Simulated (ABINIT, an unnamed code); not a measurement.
An input for ABINIT 10.8.3.22 (patched build) (RbCl (Pm-3m)):

```
acell 3*1.0 Angstrom
rprim 
  3.935970510000 0.000000000000 0.000000000000
  0.000000000000 3.935970510000 0.000000000000
  0.000000000000 0.000000000000 3.935970510000
ntypat 2
znucl 37 17
natom 2
typat 1 2
xred 
  0.000000000000 0.000000000000 0.000000000000
  0.500000000000 0.500000000000 0.500000000000
pp_dirpath "pseudos"
pseudos "Rb.upf, Cl.upf"
ecut 24
ngkpt 4 4 4
nshiftk 1
shiftk 0.11 0.21 0.31
kptopt 3
chksymbreak 0
iscf -2
irdden 1
istwfk *1
nband 22
nbdbuf 4
tolwfr 1e-09
nstep 60
prtvol 0
indata_prefix "in"
outdata_prefix "out"
tmpdata_prefix "tmp"
```

```sh
abinit run.abi > log
```

Q: How long will it take on 1 MPI rank of Arm Neoverse V1, shared host, and how much memory?

It took 51 s; on shared hardware allow 26 s to 1.7 min. Peak host memory was 0.1 GiB.

[Paths, hosts, dates, memory and timing lines, banners, echoed tables and standing remarks are left out of the program output.]

[Logs are printed without paths, hosts, clocks, repeated set-up lines and the standing remarks that a program may print on its own settings, such as how far it seeks lower states.]

[Runs of the session that timed out or met a known fault of the program may be left out.]

[Hosts, paths, dates, database ids (printed as entryN), source tags and the programs' standing remarks are cut or masked in the printed files.]

[G0W0 gaps are taken among the corrected bands and points alone; a level outside them can change the order at an edge.]

[Where the unnamed code stands beside ABINIT at settings called matched, ABINIT's density can come from a denser mesh and the files from another edition; pairs whose starting gaps differed by over 0.03 eV were left out, so agreement reads better than it is.]
